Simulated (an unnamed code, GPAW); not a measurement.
# Accuracy in the optics of SnSeS (model structure)

Settings are changed, step by step, from a base run on SnSeS (model structure). The structure is a model built here, which may or may not match a known phase. The cell is first relaxed with the unnamed code.

Calculated with GPAW 26.7.0; DFT, RPBE, plane-wave PAW (GPAW data sets), scalar-relativistic, RPA, optical limit.

This is a report of a sequence of runs, with most program output left out.

**1. The structure**

The cell holds 3 atoms: 1 Sn, 1 Se and 1 S. Cell: a = 3.675 Å, b = 3.675 Å, c = 29.694 Å, α = 90.0°, β = 90.0°, γ = 120.0°. The Se of the upper face replaced by S in a single layer of SnSe2. Vacuum lies along c. The height across the vacuum is the one that the program set for its solve, not the one typed.

**2. Relaxation**

The structure was built or cut out here, so it is relaxed before any spectrum is computed.

This step: DFT, RPBE, plane-wave PAW, default files, scalar-relativistic, relaxation (unnamed code).

File input.yaml:

```yaml
crystal:
  lattice:
    - [3.67525198, 0.0, 0.0]
    - [-1.83762599, 3.18286158, 0.0]
    - [0.0, 0.0, 19.055728]
  atoms:
    - { symbol: Sn, position: [0.0, 0.0, 0.5] }
    - { symbol: Se, position: [0.3333333333, 0.6666666667, 0.42267724] }
    - { symbol: S, position: [0.6666666667, 0.3333333333, 0.57732276] }
  periodic: [true, true, false]
kpoints:
  mp_grid: { grid: [7, 7, 1] }
scf:
  occupations: { method: fermi_dirac, width: 0.05 }
hamiltonian:
  xc: rpbe
output:
  forces: true
  stress: true
  write_density: true
  write_potential: true
  elf: true
  volumetric_format: npy
relax:
  f_tol: 0.02
  max_steps: 50
  cell: {}
```

Started as:

```console
$ dft run input.yaml --threads 1 --pin off --max-ram 4096MiB --backend cpu --events-out ev --progress --plain --runs-dir out
```

Elapsed: 70 s, on 1 thread of Intel Xeon Platinum 8375C at 2.90GHz (Ice Lake), shared host; peak memory 0.58 GiB.

With the open boundary the program solves in a cell lengthened to 29.7 Å along the normal; volumes below are of that cell.

Step by step:

| step | energy less that of the first step (eV) | largest force component (eV/Å) | volume (Å³) |
| --- | --- | --- | --- |
| 1 | 0.0000 | 2.1714 | 347.35 |
| 2 | -0.2046 | 1.0435 | 355.51 |
| 3 | -0.3080 | 0.3127 | 376.09 |
| 4 | -0.3043 | 0.3664 | 376.47 |
| 5 | -0.3114 | 0.0056 | 376.72 |
| 6* | -0.3130 | 0.0065 | 376.72 |

Relaxation steps marked * repeat the geometry before them on a plane-wave basis chosen anew for their cell, so energy and pressure can jump there. Relaxation step 4 was tried and not accepted.

The run keeps the 6 symmetry operations that it works with, so distortions that break them were not tested.

| cell as run | before | after | change |
| --- | --- | --- | --- |
| a (Å) | 3.675 | 3.827 | +4.1 % |
| b (Å) | 3.675 | 3.827 | +4.1 % |

The atoms that moved most (Å, along periodic axes as changes of fractional coordinates times the final cell, across vacuum about the mean position):

| atom | dx | dy | dz | length |
| --- | --- | --- | --- | --- |
| Se2 | 0.000 | 0.000 | -0.091 | 0.091 |
| Sn1 | 0.000 | 0.000 | 0.053 | 0.053 |
| S3 | 0.000 | 0.000 | 0.039 | 0.039 |

The relaxed structure:

```
Sn Se S
1.0
     3.82747    0.00000    0.00000
    -1.91374    3.31469    0.00000
     0.00000    0.00000   29.69377
Sn Se S
1 1 1
Cartesian
  0.0000 0.0000 9.5805
  0.0000 2.2098 7.9631
  1.9137 1.1049 11.0400
```

The relaxation ends with a largest force component of 0.0065 eV/Å.

**3. Ground state**

The self-consistent density comes first; it also tells whether there is a gap, which decides the occupations and the need for a Drude term.

This step: DFT, RPBE, plane-wave PAW (GPAW data sets), scalar-relativistic, ground state (GPAW 26.7.0).

The cell differs from the one that the last finished run ended in (c 29.694 → 19.056 Å).

File gs.py:

```python
from ase import Atoms
from ase.dft.bandgap import bandgap
from gpaw import GPAW, PW, FermiDirac

atoms = Atoms(['Sn', 'Se', 'S'],
              cell=[[3.827471736887, 0.000000000029, 0.000000000000],
                    [-1.913735868468, 3.314687756397, 0.000000000000],
                    [0.000000000000, 0.000000000000, 19.055728000000]],
              scaled_positions=[[0.000000000000, 1.000000000000, 0.504143194300],
                                [0.333333333333, 0.666666666667, 0.419266005100],
                                [0.666666666667, 0.333333333333, 0.580733994900]],
              pbc=[True, True, False])
atoms.calc = GPAW(mode=PW(500), xc='RPBE', kpts={'size': (7, 7, 1), 'gamma': True},
                  occupations=FermiDirac(0.05), maxiter=150, txt='gs.txt')
print('energy (eV)', atoms.get_potential_energy())
print('Fermi level (eV)', atoms.calc.get_fermi_level())
print('valence electrons', atoms.calc.get_number_of_electrons())
print('gap (eV)', bandgap(atoms.calc, output=None)[0])
print('direct gap (eV)', bandgap(atoms.calc, direct=True, output=None)[0])
atoms.calc.write('gs.gpw')
```

Started as:

```console
$ OMP_NUM_THREADS=1 python gs.py
```

Read-outs, printed or worked out from the files:

| Item | Value |
| --- | --- |
| energy | -11.80 eV |
| Fermi energy | -2.313 eV |
| gap on the k-mesh | 1.144 eV |
| direct gap on the mesh | 1.479 eV |
| electrons | 26 |

There is a gap, 1.14 eV on this mesh (points off the mesh can give less), so no carriers' term is needed.

**4. Bands for the response**

At the fixed density, many empty bands are solved on the mesh of the response, since the spectrum sums over them.

This step: DFT, RPBE, plane-wave PAW (GPAW data sets), scalar-relativistic, bands at fixed density (GPAW 26.7.0).

File nscf.py:

```python
from ase.dft.bandgap import bandgap
from gpaw import GPAW, FermiDirac

calc = GPAW('gs.gpw').fixed_density(kpts={'size': (18, 18, 1), 'gamma': True}, nbands=58, convergence={'bands': 52},
                                    occupations=FermiDirac(0.001), txt='nscf.txt')
print('gap (eV)', bandgap(calc, output=None)[0])
print('direct gap (eV)', bandgap(calc, direct=True, output=None)[0])
print('top band over the Fermi level (eV)', min(calc.get_eigenvalues(kpt=k)[51] for k in range(len(calc.get_ibz_k_points()))) - calc.get_fermi_level())
calc.write('full.gpw', mode='all')
```

Started as:

```console
$ OMP_NUM_THREADS=1 python nscf.py
```

Numbers from this step:

- gap on the k-mesh: 1.052 eV
- direct gap on the mesh: 1.408 eV

**5. Dielectric function, RPA**

Local fields let the induced charge screen the field inside the cell, which as a rule lowers ε, most along directions where the density is uneven.

This step: DFT, RPBE, plane-wave PAW (GPAW data sets), scalar-relativistic, RPA, optical limit (GPAW 26.7.0).

File df.py:

```python
from gpaw.response.df import DielectricFunction

df = DielectricFunction('full.gpw', frequencies={'type': 'nonlinear', 'domega0': 0.03, 'omega2': 8},
                        ecut=50,
                        eta=0.1,
                        nbands=52,
                        truncation='2D',
                        txt='df.txt')
for direction in ['x', 'z']:
    df.get_polarizability(xc='RPA', direction=direction, filename=f'df_{direction}.csv')
```

Started as:

```console
$ OMP_NUM_THREADS=1 python df.py
```

This step gave:

```
static polarisability along x : 3.792 Å
strongest absorbance peak     : 4.899 eV
peak absorbance               : 17.54 %
```

The absorbance of the free sheet, E ∥ x has structure finer than the step of the table below, so its rows give means over 0.5 eV, whole bins alone (the curve runs from 0 to 18.0 eV). Peaks (eV: height): 3.68: 14.8, 4.89: 17.5, 6.66: 16.0, 8.96: 9.07.

Values under the direct gap are tails of Lorentzian lines. Absorbance of the free sheet, E ∥ x against photon energy; means over each step:

| photon energy (eV) | absorbance of the free sheet, E ∥ x (%) |
| --- | --- |
| 0.5 | 0.0119 |
| 1.0 | 0.0704 |
| 1.5 | 0.677 |
| 2.0 | 1.80 |
| 2.5 | 2.96 |
| 3.0 | 4.41 |
| 3.5 | 11.2 |
| 4.0 | 11.2 |
| 4.5 | 13.2 |
| 5.0 | 14.8 |
| 5.5 | 12.0 |
| 6.0 | 11.8 |
| 6.5 | 14.4 |
| 7.0 | 10.00 |
| 7.5 | 5.99 |
| 8.0 | 4.57 |
| 8.5 | 7.01 |
| 9.0 | 8.77 |
| 9.5 | 6.75 |
| 10.0 | 6.11 |
| 10.5 | 4.74 |
| 11.0 | 4.52 |
| 11.5 | 4.55 |
| 12.0 | 4.17 |
| 12.5 | 4.03 |
| 13.0 | 3.45 |
| 13.5 | 3.36 |
| 14.0 | 3.58 |
| 14.5 | 3.42 |
| 15.0 | 3.37 |
| 15.5 | 3.10 |
| 16.0 | 2.69 |
| 16.5 | 2.23 |
| 17.0 | 1.98 |
| 17.5 | 2.03 |

**6. Broadening, 0.02 eV**

The broadening is typed; it stands in for lifetimes and for the finite mesh, and it sets peak heights.

df.py, as its differences from that of step 5:

```diff
@@ -4,3 +4,3 @@
                         ecut=50,
-                        eta=0.1,
+                        eta=0.02,
                         nbands=52,
@@ -8,3 +8,3 @@
                         txt='df.txt')
-for direction in ['x', 'z']:
+for direction in ['x']:
     df.get_polarizability(xc='RPA', direction=direction, filename=f'df_{direction}.csv')
```

Started as:

```console
$ OMP_NUM_THREADS=1 python df.py
```

Numbers from this step:

- static polarisability along x: 3.794 Å

The sum runs over mesh points 0.11 Å⁻¹ apart with no interpolation, so peaks are partly noise of the mesh and static values carry its error.

The absorbance of the free sheet has structure finer than the step of the table below, so its rows give means over 0.5 eV, whole bins alone (the curve runs from 0 to 18.0 eV). Peaks (eV: height): base run 3.68: 14.8, 4.89: 17.5, 6.66: 16.0, 8.96: 9.07; broadening, 0.02 eV 3.72: 20.6, 4.29: 14.6, 4.70: 21.5, 4.93: 23.7, 5.51: 14.3, 6.66: 21.6, 8.70: 10.7.

The runs together. Absorbance of the free sheet against photon energy; means over each step:

| photon energy (eV) | base run (%) | broadening, 0.02 eV (%) |
| --- | --- | --- |
| 0.5 | 0.0119 | 0.00240 |
| 1.0 | 0.0704 | 0.0145 |
| 1.5 | 0.677 | 0.608 |
| 2.0 | 1.80 | 1.84 |
| 2.5 | 2.96 | 2.98 |
| 3.0 | 4.41 | 3.92 |
| 3.5 | 11.2 | 12.5 |
| 4.0 | 11.2 | 10.7 |
| 4.5 | 13.2 | 13.5 |
| 5.0 | 14.8 | 15.2 |
| 5.5 | 12.0 | 12.0 |
| 6.0 | 11.8 | 11.7 |
| 6.5 | 14.4 | 15.4 |
| 7.0 | 10.00 | 9.53 |
| 7.5 | 5.99 | 5.35 |
| 8.0 | 4.57 | 3.92 |
| 8.5 | 7.01 | 7.14 |
| 9.0 | 8.77 | 9.19 |
| 9.5 | 6.75 | 6.41 |
| 10.0 | 6.11 | 6.25 |
| 10.5 | 4.74 | 4.56 |
| 11.0 | 4.52 | 4.34 |
| 11.5 | 4.55 | 4.50 |
| 12.0 | 4.17 | 4.07 |
| 12.5 | 4.03 | 4.03 |
| 13.0 | 3.45 | 3.34 |
| 13.5 | 3.36 | 3.28 |
| 14.0 | 3.58 | 3.56 |
| 14.5 | 3.42 | 3.34 |
| 15.0 | 3.37 | 3.37 |
| 15.5 | 3.10 | 3.09 |
| 16.0 | 2.69 | 2.66 |
| 16.5 | 2.23 | 2.13 |
| 17.0 | 1.98 | 1.90 |
| 17.5 | 2.03 | 1.94 |

The static polarisability stays at 3.79 Å.

**7. Fewer bands**

Transitions reach only as high as the empty bands summed, and the bands left out also lower the static response.

df.py, as its differences from that of step 6:

```diff
@@ -4,4 +4,4 @@
                         ecut=50,
-                        eta=0.02,
-                        nbands=52,
+                        eta=0.1,
+                        nbands=26,
                         truncation='2D',
```

Started as:

```console
$ OMP_NUM_THREADS=1 python df.py
```

Read-outs, printed or worked out from the files:

```
static polarisability along x : 3.754 Å
strongest absorbance peak     : 4.901 eV
peak absorbance               : 17.38 %
```

The runs together. The absorbance of the free sheet by photon energy; read off at these points:

| photon energy (eV) | base run (%) | fewer bands (%) |
| --- | --- | --- |
| 0.00 | 0 | 0 |
| 0.50 | 0.0106 | 0.0105 |
| 1.00 | 0.0609 | 0.0605 |
| 1.50 | 0.601 | 0.597 |
| 2.00 | 1.88 | 1.87 |
| 2.50 | 3.00 | 2.98 |
| 3.00 | 4.08 | 4.05 |
| 3.50 | 11.5 | 11.4 |
| 3.68 | 14.8 | 14.6 |
| 4.00 | 9.98 | 9.89 |
| 4.50 | 12.2 | 12.1 |
| 4.89 | 17.5 | 17.3 |
| 5.00 | 15.5 | 15.4 |
| 5.50 | 12.4 | - |
| 6.00 | 11.5 | - |
| 6.50 | 14.5 | - |
| 6.66 | 15.9 | - |
| 7.00 | 9.46 | - |
| 7.50 | 5.76 | - |
| 8.00 | 4.41 | - |
| 8.50 | 6.90 | - |
| 9.00 | 8.96 | - |
| 9.50 | 6.47 | - |
| 10.00 | 6.19 | - |
| 10.50 | 4.97 | - |
| 11.00 | 4.77 | - |
| 11.50 | 4.57 | - |
| 12.00 | 4.03 | - |
| 12.50 | 4.21 | - |
| 13.00 | 3.50 | - |
| 13.50 | 3.42 | - |
| 14.00 | 3.58 | - |
| 14.50 | 3.41 | - |
| 15.00 | 3.46 | - |
| 15.50 | 3.12 | - |
| 16.00 | 2.66 | - |
| 16.50 | 2.25 | - |
| 17.00 | 2.00 | - |
| 17.50 | 2.04 | - |
| 18.00 | 2.10 | - |

The static polarisability goes from 3.79 to 3.75 Å.

**8. One more variant**

In this try the input is made faulty on purpose, to show what that does.

df.py, as its differences from that of step 7:

```diff
@@ -5,3 +5,3 @@
                         eta=0.1,
-                        nbands=26,
+                        nbands=112,
                         truncation='2D',
```

Started as:

```console
$ OMP_NUM_THREADS=1 python df.py
```

The run ended with an error.

The fault put into the input: more bands than the ground-state file holds.

The base run's input doesn't have this fault.

**9. Local-field cutoff, 100 eV**

The size of the dielectric matrix is changed.

File df.py:

```python
from gpaw.response.df import DielectricFunction

df = DielectricFunction('full.gpw', frequencies={'type': 'nonlinear', 'domega0': 0.03, 'omega2': 8},
                        ecut=100,
                        eta=0.1,
                        nbands=52,
                        truncation='2D',
                        txt='df.txt')
for direction in ['z']:
    df.get_polarizability(xc='RPA', direction=direction, filename=f'df_{direction}.csv')
```

Started as:

```console
$ OMP_NUM_THREADS=1 python df.py
```

The runs together. Table of Im polarisability per area by photon energy; read off at these points:

| photon energy (eV) | base run (Å) | local-field cutoff, 100 eV (Å) |
| --- | --- | --- |
| 0.0 | 0 | 0 |
| 1.0 | 4.2e-4 | 4.1e-4 |
| 2.0 | 0.00113 | 0.00111 |
| 3.0 | 0.0118 | 0.0109 |
| 4.0 | 0.00867 | 0.00875 |
| 5.0 | 0.0183 | 0.0166 |
| 6.0 | 0.0294 | 0.0294 |
| 7.0 | 0.0553 | 0.0544 |
| 8.0 | 0.117 | 0.114 |
| 9.0 | 0.177 | 0.177 |
| 9.4 | 0.216 | 0.217 |
| 10.0 | 0.108 | 0.109 |
| 11.0 | 0.128 | 0.129 |
| 12.0 | 0.171 | 0.172 |
| 13.0 | 0.221 | 0.220 |
| 14.0 | 0.410 | 0.422 |
| 15.0 | 0.382 | 0.374 |
| 16.0 | 0.562 | 0.564 |
| 17.0 | 0.944 | 0.937 |
| 18.0 | 1.30 | 1.26 |

The Im polarisability per area (base run) has a distinct peak at 9.42 eV. 

**10. Tetrahedron sum**

Another way to do the sum over the zone.

File df.py:

```python
from gpaw.response.df import DielectricFunction

df = DielectricFunction('full.gpw', frequencies={'type': 'nonlinear', 'domega0': 0.03, 'omega2': 8},
                        ecut=50,
                        eta=0.1,
                        nbands=52,
                        truncation='2D',
                        integrationmode='tetrahedron integration',
                        txt='df.txt')
for direction in ['x']:
    df.get_polarizability(xc='RPA', direction=direction, filename=f'df_{direction}.csv')
```

Started as:

```console
$ OMP_NUM_THREADS=1 python df.py
```

This step gave:

```
static polarisability along x : 3.809 Å
strongest absorbance peak     : 4.791 eV
peak absorbance               : 19.58 %
```

The tetrahedron sum gives smoother curves; where it departs from the point sum, at least one of the two isn't converged on this mesh.

The absorbance of the free sheet has structure finer than the step of the table below, so its rows give means over 0.5 eV, whole bins alone (the curve runs from 0 to 18.0 eV). Peaks (eV: height): base run 3.68: 14.8, 4.89: 17.5, 6.66: 16.0, 8.96: 9.07; tetrahedron sum 4.79: 19.6, 6.66: 16.3, 8.96: 8.93.

The runs together. Absorbance of the free sheet against photon energy; means over each step:

| photon energy (eV) | base run (%) | tetrahedron sum (%) |
| --- | --- | --- |
| 0.5 | 0.0119 | 0.0108 |
| 1.0 | 0.0704 | 0.0603 |
| 1.5 | 0.677 | 0.526 |
| 2.0 | 1.80 | 1.76 |
| 2.5 | 2.96 | 2.50 |
| 3.0 | 4.41 | 3.31 |
| 3.5 | 11.2 | 10.4 |
| 4.0 | 11.2 | 12.7 |
| 4.5 | 13.2 | 14.7 |
| 5.0 | 14.8 | 16.8 |
| 5.5 | 12.0 | 12.9 |
| 6.0 | 11.8 | 12.2 |
| 6.5 | 14.4 | 14.4 |
| 7.0 | 10.00 | 10.5 |
| 7.5 | 5.99 | 5.68 |
| 8.0 | 4.57 | 4.79 |
| 8.5 | 7.01 | 6.93 |
| 9.0 | 8.77 | 8.52 |
| 9.5 | 6.75 | 7.05 |
| 10.0 | 6.11 | 5.68 |
| 10.5 | 4.74 | 4.86 |
| 11.0 | 4.52 | 4.62 |
| 11.5 | 4.55 | 4.57 |
| 12.0 | 4.17 | 4.44 |
| 12.5 | 4.03 | 3.99 |
| 13.0 | 3.45 | 3.50 |
| 13.5 | 3.36 | 3.45 |
| 14.0 | 3.58 | 3.73 |
| 14.5 | 3.42 | 3.48 |
| 15.0 | 3.37 | 3.37 |
| 15.5 | 3.10 | 3.16 |
| 16.0 | 2.69 | 2.67 |
| 16.5 | 2.23 | 2.17 |
| 17.0 | 1.98 | 1.91 |
| 17.5 | 2.03 | 2.23 |

The static polarisability goes from 3.79 to 3.81 Å and the strongest peak goes from 4.90 to 4.79 eV.

**11. The ladder**

Missteps, static runs and runs along another axis are left out of this table.

The series side by side:

| no. | run | static polarisability along x (Å) |
| --- | --- | --- |
| 1 | dielectric function, RPA | 3.792 |
| 2 | broadening, 0.02 eV (k not converged) | 3.794 |
| 3 | fewer bands | 3.754 |
| 4 | tetrahedron sum | 3.809 |

**12. What came out**

```
static polarisability along x : 3.79 Å
strongest absorbance peak     : 4.90 eV
peak absorbance               : 17.5 %
```

What this shows: The static polarisability changes by under 1 % in “fewer bands”, “tetrahedron sum” and “broadening, 0.02 eV”. In the base run the highest peak of the absorbance is 17.5 % of normally incident light, at 4.90 eV (E ∥ x, up to 18 eV). Excitons and phonon-assisted transitions are missing; RPBE gaps are as a rule too small, which pulls the onset down and the polarisability up. Spin-orbit coupling is left out although heavy atoms are present. The sum runs over mesh points, so small or evenly spaced maxima can still be ripples of the mesh. The curves end at 18 eV, about where the summed bands run out. GPAW gives the polarisability directly, with the Coulomb interaction cut off across the sheet.

[Machine, clock and banner lines and Python warnings are left out of the logs.]

[Logs are printed without paths, hosts, clocks, repeated set-up lines and the standing remarks that a program may print on its own settings, such as how far it seeks lower states.]

[Hosts, paths, dates, database ids (printed as entryN), source tags and the programs' standing remarks are cut or masked in the printed files.]
